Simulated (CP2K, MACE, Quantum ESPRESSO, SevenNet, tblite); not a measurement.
# Bulk modulus two ways: BPO4 (I-4) (96 atoms), QE, PBE

The cell holds 96 atoms (16 B, 16 P and 64 O). Recipe: BPO4, space group I-4, structure from the Crystallography Open Database, 2 x 2 x 2 conventional cells; every coordinate displaced by a Gaussian of 0.01 Å. Then the atoms were relaxed with SevenNet 0 in the fixed cell.

Calculated with Quantum ESPRESSO 7.5: PBE; plane waves, SSSP efficiency, 60/480 Ry; k-points Γ. The cell is scaled evenly by ±3 % in volume, with fractional positions held.

```
volume (Å³/atom)  energy less the middle row's (meV/atom)  pressure (GPa)
          10.072                                   16.456          11.800
          10.384                                    0.000           4.481
          10.695                                   -3.422          -1.810
```

The database entry behind the starting cell is an old determination (1934), so it need not match the best structure at ambient conditions.

Task: Find the bulk modulus at the middle volume from the pressures and from the energies, and check the printed pressure against the slope of the energy (1 meV/Å³ = 0.16022 GPa).

**Working.**

The step is h = 0.3115 Å³. From pressures: B = −V dP/dV = 10.384 × (11.800 − (-1.810)) / (2 × 0.3115) = 227 GPa.

From energies: B = V d²E/dV² = 10.384 × (16.456 + (-3.422)) / 0.3115² = 1395 meV/Å³ = 223 GPa.

Slope: P = −dE/dV = −(-3.422 − (16.456)) / (2 × 0.3115) = 31.9 meV/Å³ = 5.11 GPa, against 4.48 GPa printed.

The two moduli agree within 1 %.

A central difference over ±3 % overstates P by about B(1 + B′)(0.03)²/6, some 0.17 GPa for B′ = 4. A stress printed at a finite cutoff holds the number of plane waves fixed and tends to come out low, which is the sign found here.

Limits: three points, a static cell at zero temperature, the cell shape held; the modulus is that at 4.5 GPa, not at zero pressure.

Wall times in the study that this comes from, which may hold more runs than are used here (BPO4, 96 atoms), on shared hosts:

| program | run | level | k-mesh | hardware | runs | wall time |
| --- | --- | --- | --- | --- | --- | --- |
| Quantum ESPRESSO's pw.x | SCF | PBE | 1×1×1 | 2 MPI ranks of Arm Neoverse V1 | 3 | 4.4 to 5 min each |

[Logs are printed without paths, hosts, clocks, repeated set-up lines and the standing remarks that a program may print on its own settings, such as how far it seeks lower states.]

[Hosts, paths, dates, database ids (printed as entryN), source tags and the programs' standing remarks are cut or masked in the printed files.]
